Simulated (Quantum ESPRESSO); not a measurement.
# Angle-resolved view of monolayer T-ZrS2, strain +5 %, part 4 of 5

How far below the vacuum do the levels of monolayer T-ZrS2, strain +5 % lie, and where along the normal do they sit?

Quantum ESPRESSO 7.5; DFT, PBEsol, plane waves, ultrasoft GBRV pseudopotentials, scalar-relativistic.

So far. Step 2 (The crystal that the slab is cut from): At this level the gap is 0.73 eV on the k-mesh of the self-consistent run, which can miss the band edges.

### Step 6. Bands by layer

The bands are solved at chosen points on the fixed potential, and their plane-wave coefficients give each state's share by layer.

The input, bands.in:

```
&control
  calculation = 'bands'
  prefix = 'pes'
  outdir = './tmp'
  pseudo_dir = './pp'
  verbosity = 'high'
/
&system
  ibrav = 0
  nat = 3
  ntyp = 2
  ecutwfc = 40.0
  ecutrho = 200.0
  occupations = 'smearing'
  nbnd = 20
  smearing = 'fd'
  degauss = 0.00147
/
&electrons
  conv_thr = 1.8e-08
  mixing_beta = 0.3
  electron_maxstep = 120
  mixing_mode = 'local-TF'
  diago_full_acc = .true.
/
ATOMIC_SPECIES
S 32.0600 s_pbesol_v1.4.uspp.F.UPF
Zr 91.2240 zr_pbesol_v1.uspp.F.UPF
CELL_PARAMETERS angstrom
 3.811498860 0.000000000 0.000000000
 -1.905749430 3.300853300 0.000000000
 0.000000000 0.000000000 17.915637840
ATOMIC_POSITIONS crystal
S 0.333333330 0.666666670 0.575578990
Zr 0.000000000 0.000000000 0.500000000
S 0.666666670 0.333333330 0.424421010
K_POINTS crystal
48
 0.33333333 0.33333333 0.00000000 1
 0.31666667 0.31666667 0.00000000 1
 0.30000000 0.30000000 0.00000000 1
 0.28333333 0.28333333 0.00000000 1
 0.26666667 0.26666667 0.00000000 1
 0.25000000 0.25000000 0.00000000 1
 ! [... 40 more points ...]
 0.36666667 0.26666667 0.00000000 1
 0.35000000 0.30000000 0.00000000 1
```

Run with:

```
> OMP_NUM_THREADS=1 mpirun -n 4 pw.x -nk 4 -in bands.in > bands.out
```

Output:

```text
[banner, memory and clock lines left out]
Program PWSCF v.7.5 starts

          URL

     Atomic positions and unit cell read from directory:
     ./tmp/pes.save/

     Message from routine setup:
     using ibrav=0 with symmetry is DISCOURAGED, use correct ibrav instead

     G-vector sticks info

     bravais-lattice index     =            0
     lattice parameter (alat)  =       7.2027  a.u.
     unit-cell volume          =    1521.0759 (a.u.)^3
     number of atoms/cell      =            3
     number of atomic types    =            2
     number of electrons       =        24.00
     number of Kohn-Sham states=           20
     kinetic-energy cutoff     =      40.0000  Ry
     charge density cutoff     =     200.0000  Ry
     Exchange-correlation= SLA  PW   PSX  PSC
                           (   1   4  10   8   0   0   0)

     celldm(1)=   7.202689  celldm(2)=   0.000000  celldm(3)=   0.000000
     celldm(4)=   0.000000  celldm(5)=   0.000000  celldm(6)=   0.000000

     crystal axes: (cart. coord. in units of alat)
               a(1) = (   1.000000   0.000000   0.000000 )
               a(2) = (  -0.500000   0.866025   0.000000 )
               a(3) = (   0.000000   0.000000   4.700418 )

     reciprocal axes: (cart. coord. in units 2 pi/alat)
               b(1) = (  1.000000  0.577351 -0.000000 )
               b(2) = (  0.000000  1.154701  0.000000 )
               b(3) = (  0.000000 -0.000000  0.212747 )

     PseudoPot. # 1 for S  read from file:
     ./pp/s_pbesol_v1.4.uspp.F.UPF
     Pseudo is Ultrasoft + core correction, Zval =  6.0
     Generated by new atomic code, or converted to UPF format
     Using radial grid of  907 points,  6 beta functions with:
                l(1) =   0
                l(2) =   0
                l(3) =   1
                l(4) =   1
                l(5) =   2
                l(6) =   2
     Q(r) pseudized with  8 coefficients,  rinner =    1.300   1.300   1.300
                                                       1.300   1.300

     PseudoPot. # 2 for Zr read from file:
     ./pp/zr_pbesol_v1.uspp.F.UPF
     Pseudo is Ultrasoft + core correction, Zval = 12.0
     Generated by new atomic code, or converted to UPF format
     Using radial grid of  887 points,  6 beta functions with:
                l(1) =   0
                l(2) =   0
                l(3) =   1
                l(4) =   1
                l(5) =   2
                l(6) =   2
     Q(r) pseudized with  6 coefficients,  rinner =    1.200   1.200   1.200
                                                       1.200   1.200

     atomic species   valence    mass     pseudopotential
     S                 6.00    32.06000     S ( 1.00)
     Zr               12.00    91.22400     Zr( 1.00)

     12 Sym. Ops., with inversion, found

                                    s                        frac. trans.

      isym =  1     identity

 cryst.   s( 1) = (     1          0          0      )
                  (     0          1          0      )
                  (     0          0          1      )

 cart.    s( 1) = (  1.0000000  0.0000000  0.0000000 )
                  (  0.0000000  1.0000000  0.0000000 )
                  (  0.0000000  0.0000000  1.0000000 )

      isym =  2     180 deg rotation - cart. axis [1,0,0]

 cryst.   s( 2) = (     1          0          0      )
                  (    -1         -1          0      )
                  (     0          0         -1      )

 cart.    s( 2) = (  1.0000000 -0.0000000  0.0000000 )
                  (  0.0000000 -1.0000000  0.0000000 )
                  (  0.0000000  0.0000000 -1.0000000 )

      isym =  3     120 deg rotation - cryst. axis [0,0,1]

 cryst.   s( 3) = (     0          1          0      )
                  (    -1         -1          0      )
                  (     0          0          1      )

 cart.    s( 3) = ( -0.5000000 -0.8660258  0.0000000 )
                  (  0.8660250 -0.5000000  0.0000000 )
                  (  0.0000000  0.0000000  1.0000000 )

      isym =  4     120 deg rotation - cryst. axis [0,0,-1]

 cryst.   s( 4) = (    -1         -1          0      )
                  (     1          0          0      )
                  (     0          0          1      )

 cart.    s( 4) = ( -0.5000000  0.8660258  0.0000000 )
                  ( -0.8660250 -0.5000000  0.0000000 )
                  (  0.0000000  0.0000000  1.0000000 )

      isym =  5     180 deg rotation - cryst. axis [0,1,0]

 cryst.   s( 5) = (    -1         -1          0      )
[...]
cart.    s( 5) = ( -0.5000000 -0.8660258  0.0000000 )
[...]
isym =  6     180 deg rotation - cryst. axis [1,1,0]

 cryst.   s( 6) = (     0          1          0      )
[...]
cart.    s( 6) = ( -0.5000000  0.8660258  0.0000000 )
[...]
isym =  7     inversion

 cryst.   s( 7) = (    -1          0          0      )
[...]
cart.    s( 7) = ( -1.0000000 -0.0000000  0.0000000 )
[...]
isym =  8     inv. 180 deg rotation - cart. axis [1,0,0]

 cryst.   s( 8) = (    -1          0          0      )
[...]
cart.    s( 8) = ( -1.0000000  0.0000000  0.0000000 )
[...]
isym =  9     inv. 120 deg rotation - cryst. axis [0,0,1]

 cryst.   s( 9) = (     0         -1          0      )
[...]
cart.    s( 9) = (  0.5000000  0.8660258  0.0000000 )
[...]
isym = 10     inv. 120 deg rotation - cryst. axis [0,0,-1]

 cryst.   s(10) = (     1          1          0      )
[...]
cart.    s(10) = (  0.5000000 -0.8660258  0.0000000 )
[...]
isym = 11     inv. 180 deg rotation - cryst. axis [0,1,0]

 cryst.   s(11) = (     1          1          0      )
                  (     0         -1          0      )
                  (     0          0          1      )

 cart.    s(11) = (  0.5000000  0.8660258  0.0000000 )
                  (  0.8660250 -0.5000000  0.0000000 )
                  (  0.0000000  0.0000000  1.0000000 )

      isym = 12     inv. 180 deg rotation - cryst. axis [1,1,0]

 cryst.   s(12) = (     0         -1          0      )
                  (    -1          0          0      )
                  (     0          0          1      )

 cart.    s(12) = (  0.5000000 -0.8660258  0.0000000 )
                  ( -0.8660250 -0.5000000  0.0000000 )
                  (  0.0000000  0.0000000  1.0000000 )

   Cartesian axes

     site n.     atom                  positions (alat units)
         1        S      tau(   1) = (  -0.0000000   0.5773500   2.7054618  )
[...]
k(    7) = (   0.2333333   0.4041454   0.0000000), wk =   0.0416667
        k(    8) = (   0.2166667   0.3752779   0.0000000), wk =   0.0416667
        k(    9) = (   0.2000000   0.3464103   0.0000000), wk =   0.0416667
        k(   10) = (   0.1833333   0.3175428   0.0000000), wk =   0.0416667
        k(   11) = (   0.1666667   0.2886753   0.0000000), wk =   0.0416667
        k(   12) = (   0.1500000   0.2598077   0.0000000), wk =   0.0416667
        k(   13) = (   0.1333333   0.2309402   0.0000000), wk =   0.0416667
        k(   14) = (   0.1166667   0.2020727   0.0000000), wk =   0.0416667
        k(   15) = (   0.1000000   0.1732052   0.0000000), wk =   0.0416667
        k(   16) = (   0.0833333   0.1443376   0.0000000), wk =   0.0416667
[...]
cryst. coord.
[...]
k(   41) = (   0.4666667   0.0666667   0.0000000), wk =   0.0416667
        k(   42) = (   0.4500000   0.1000000   0.0000000), wk =   0.0416667
        k(   43) = (   0.4333333   0.1333333   0.0000000), wk =   0.0416667
        k(   44) = (   0.4166667   0.1666667   0.0000000), wk =   0.0416667
        k(   45) = (   0.4000000   0.2000000   0.0000000), wk =   0.0416667
        k(   46) = (   0.3833333   0.2333333   0.0000000), wk =   0.0416667
        k(   47) = (   0.3666667   0.2666667   0.0000000), wk =   0.0416667
        k(   48) = (   0.3500000   0.3000000   0.0000000), wk =   0.0416667

     Dense  grid:    72597 G-vectors     FFT dimensions: (  36,  36, 160)

     Smooth grid:    52115 G-vectors     FFT dimensions: (  30,  30, 144)

     Dynamical RAM for                 wfc:       1.98 MB

     Dynamical RAM for     wfc (w. buffer):       1.98 MB

     Dynamical RAM for           str. fact:       2.22 MB

     Dynamical RAM for           local pot:       0.00 MB

     Dynamical RAM for          nlocal pot:       5.35 MB

     Dynamical RAM for                qrad:       2.27 MB

     Dynamical RAM for          rho,v,vnew:       8.07 MB

     Dynamical RAM for           G-vectors:       4.55 MB

     Dynamical RAM for          h,s,v(r/c):       0.07 MB

     Dynamical RAM for          <psi|beta>:       0.02 MB

     Dynamical RAM for                 psi:       3.97 MB

     Dynamical RAM for                hpsi:       3.97 MB

     Dynamical RAM for                spsi:       3.97 MB

     Dynamical RAM for      wfcinit/wfcrot:       3.98 MB

     Dynamical RAM for           addusdens:      52.89 MB

     The potential is recalculated from file :
     ./tmp/pes.save/charge-density

     negative rho (up, down):  6.188E-02 0.000E+00
     Starting wfcs are   21 randomized atomic wfcs

     Band Structure Calculation
     Davidson diagonalization with overlap

     Computing kpt #:     1  of    12 on this pool

     Computing kpt #:     2  of    12 on this pool

     Computing kpt #:     3  of    12 on this pool

     Computing kpt #:     4  of    12 on this pool

     Computing kpt #:     5  of    12 on this pool

     Computing kpt #:     6  of    12 on this pool

     Computing kpt #:     7  of    12 on this pool

     Computing kpt #:     8  of    12 on this pool

     Computing kpt #:     9  of    12 on this pool

     Computing kpt #:    10  of    12 on this pool

     Computing kpt #:    11  of    12 on this pool

     Computing kpt #:    12  of    12 on this pool

     ethr =  7.50E-11,  avg # of iterations = 64.1

     End of band structure calculation

          k = 0.3333 0.5774 0.0000 (  6543 PWs)   bands (ev):

   -51.3597 -29.4433 -29.4433 -29.4033 -13.6073 -13.6073  -5.5736  -5.5736
    -5.5155  -4.0100  -4.0100  -3.8161  -0.4650   0.6148   0.6148   2.6659
     2.6659   6.3151   6.3360   6.4797

          k = 0.3167 0.5485 0.0000 (  6533 PWs)   bands (ev):

   -51.3598 -29.4523 -29.4332 -29.4034 -13.6247 -13.5942  -5.6826  -5.5751
    -5.3868  -4.0499  -4.0246  -3.7652  -0.4581   0.5941   0.6171   2.5553
     2.7953   6.1304   6.3069   6.4240

          k = 0.3000 0.5196 0.0000 (  6511 PWs)   bands (ev):

   -51.3599 -29.4594 -29.4232 -29.4037 -13.6388 -13.5936  -5.7829  -5.5706
    -5.2402  -4.1261  -4.0572  -3.6635  -0.4352   0.5590   0.5989   2.4611
     2.9337   5.8962   6.2315   6.3298

          k = 0.2833 0.4907 0.0000 (  6499 PWs)   bands (ev):

   -51.3602 -29.4642 -29.4136 -29.4039 -13.6490 -13.6072  -5.8473  -5.5638
    -5.1062  -4.1966  -4.1077  -3.5455  -0.3976   0.5111   0.5676   2.3814
     3.0577   5.6822   6.0875   6.2822

          k = 0.2667 0.4619 0.0000 (  6505 PWs)   bands (ev):

   -51.3606 -29.4663 -29.4085 -29.4002 -13.6549 -13.6360  -5.8738  -5.5588
    -4.9924  -4.2471  -4.1732  -3.4191  -0.3538   0.4524   0.5387   2.3110
     3.1391   5.5072   5.9137   6.2729

          k = 0.2500 0.4330 0.0000 (  6499 PWs)   bands (ev):

   -51.3612 -29.4657 -29.4092 -29.3914 -13.6800 -13.6562  -5.8627  -5.5590
    -4.9064  -4.2698  -4.2474  -3.2874  -0.3175   0.3847   0.5313   2.2452
     3.1510   5.3846   5.7252   6.2893

          k = 0.2333 0.4041 0.0000 (  6489 PWs)   bands (ev):

   -51.3618 -29.4623 -29.4111 -29.3820 -13.7385 -13.6528  -5.8160  -5.5662
    -4.8565  -4.3206  -4.2602  -3.1536  -0.3006   0.3096   0.5589   2.1829
     3.0811   5.3097   5.5202   6.2684

          k = 0.2167 0.3753 0.0000 (  6487 PWs)   bands (ev):

   -51.3626 -29.4561 -29.4135 -29.3730 -13.8099 -13.6448  -5.7380  -5.5795
    -4.8501  -4.3805  -4.2173  -3.0217  -0.3048   0.2287   0.6193   2.1279
     2.9403   5.2534   5.2998   6.1066

          k = 0.2000 0.3464 0.0000 (  6469 PWs)   bands (ev):

[...]
2.7551   5.0710   5.1780   5.9215

          k = 0.1833 0.3175 0.0000 (  6473 PWs)   bands (ev):

[...]
2.5550   4.8417   5.0642   5.7141

          k = 0.1667 0.2887 0.0000 (  6483 PWs)   bands (ev):

[...]
2.3661   4.6168   4.9167   5.4920

          k = 0.1500 0.2598 0.0000 (  6499 PWs)   bands (ev):

[...]
2.2101   4.3986   4.7510   5.2645

          k = 0.1333 0.2309 0.0000 (  6495 PWs)   bands (ev):

[...]
2.2774   4.1871   4.5803   5.0387

          k = 0.1167 0.2021 0.0000 (  6503 PWs)   bands (ev):

[...]
2.3971   3.9810   4.4135   4.8221

          k = 0.1000 0.1732 0.0000 (  6509 PWs)   bands (ev):

[...]
2.5223   3.7801   4.2558   4.6229

          k = 0.0833 0.1443 0.0000 (  6513 PWs)   bands (ev):

[...]
2.6424   3.5868   4.1103   4.4498

[...]
k = 0.4667 0.3464 0.0000 (  6492 PWs)   bands (ev):

[...]
3.5195   4.2180   4.8814   6.1331

          k = 0.4500 0.3753 0.0000 (  6490 PWs)   bands (ev):

[...]
3.4682   4.4411   4.9976   6.2656

          k = 0.4333 0.4041 0.0000 (  6496 PWs)   bands (ev):

[...]
3.3943   4.6914   5.1600   6.4336

          k = 0.4167 0.4330 0.0000 (  6492 PWs)   bands (ev):

[...]
3.2988   4.9583   5.3640   6.5734

          k = 0.4000 0.4619 0.0000 (  6500 PWs)   bands (ev):

   -51.3603 -29.4788 -29.4048 -29.3969 -13.7348 -13.5232  -6.1348  -5.4617
    -4.7686  -4.3344  -4.0527  -3.5342  -0.5019   0.5050   0.5674   2.5051
     3.1849   5.2367   5.6000   6.5476

          k = 0.3833 0.4907 0.0000 (  6512 PWs)   bands (ev):

   -51.3601 -29.4710 -29.4089 -29.4042 -13.6972 -13.5446  -6.0016  -5.5081
    -4.9803  -4.2401  -4.0402  -3.6052  -0.4653   0.5257   0.5915   2.4800
     3.0577   5.5237   5.8521   6.5265

          k = 0.3667 0.5196 0.0000 (  6519 PWs)   bands (ev):

   -51.3599 -29.4623 -29.4210 -29.4037 -13.6616 -13.5664  -5.8567  -5.5418
    -5.1868  -4.1470  -4.0232  -3.6872  -0.4562   0.5590   0.6110   2.4994
     2.9238   5.8156   6.0935   6.5056

          k = 0.3500 0.5485 0.0000 (  6533 PWs)   bands (ev):

   -51.3598 -29.4530 -29.4327 -29.4034 -13.6307 -13.5876  -5.7046  -5.5632
    -5.3757  -4.0601  -4.0110  -3.7699  -0.4608   0.5928   0.6201   2.5633
     2.7907   6.1040   6.2762   6.4878

     XML data file, pseudopotentials, collected wavefunctions

                                        0.00s GPU  (     883 calls)
```

Run time: 51 s. Hardware: 4 MPI ranks of Arm Neoverse N1, shared host; 3.4 min of CPU time.

A(k,E), total over k along the path and E. Zero: valence-band maximum.

Ten even steps from '_' (0.02 eV⁻¹) to '@' (3.27 eV⁻¹), each cell a mean:
```
....::----==++**==--::..__..::--------::..____________......
________............____________......______________________
----::::::------::....______....::----------::::::::::::----
++********==::::::------------------==++++++**************++
::::--====++++++==::::......::--==--::................::::::
--::::....::::--++****++++++**++==----::::::::::::------::--
__________________....--==--::........::::::::::::..________
______________________......________________________________
____________..::::....--==--::..::::..______________________
______..::--------++%%@@##%%@@**==--------..........________
::------::....::==++--::::::--==--==--====++****++====--::::
@@%%++==--========::__________..--::::::----======++++**%%@@
----++####**++--....__________....======++++++++**##%%++----
::--======++++++====----------====++**********##**==--====::
@@%%******######%%%%##########%%####**==--::......::--==##@@
::------::........::::------::::....::----::......::--==--::
________________________________________..::------::..______
____________________________________________________________
____________________________________________________________
____________________________________________________________
____________________________________________________________
____________________________________________________________
```
Columns: k along the path (Å⁻¹) from 0 to 2.60; rows upwards: E (eV) from -6.97 to 4.83.

A(k,E), top over k along the path and E. Zero: valence-band maximum.

Ten even steps from '_' (0.01 eV⁻¹) to '@' (1.03 eV⁻¹), each cell a mean:
```
__....::::::--==----::..__....----::::..____________________
________________..______________....________________________
....______..........__________............______________....
::::::::::::......::::--------::::::::................::::::
......::::------::..............::....________________......
................::----::..::::::::::::............::::......
____________________..........____..........::::..__________
________________________..__________________________________
____________..::::....--++--::..::::..______________________
______..----------++%%@@%%@@@@**==----==--..........________
::--====::....::==++==::::::--++====--==++********====----::
@@%%++==--========::__________..--::..::----====++++++**%%@@
----++****++==--..______________..--========++++++##%%**----
::--============----::::::::::----==++++++**####**==--====::
@@##++++++**********++++++++++****++++==--::....::::--==##@@
::::----::..........::::::::::........::--::......::------::
__________________________________________..::--::::..______
____________________________________________________________
____________________________________________________________
____________________________________________________________
____________________________________________________________
____________________________________________________________
```
Columns: k along the path (Å⁻¹) from 0 to 2.60; rows upwards: E (eV) from -6.97 to 4.83.

(Continued in part 5 of 5.)

[Logs are printed without paths, hosts, clocks, repeated set-up lines and the standing remarks that a program may print on its own settings, such as how far it seeks lower states.]

[Hosts, paths, dates, database ids (printed as entryN), source tags and the programs' standing remarks are cut or masked in the printed files.]

[Maps of the electrostatic potential energy from the unnamed code leave out the sawtooth potential of an applied field or a dipole correction, so their vacuum need not be flat; work functions include it.]
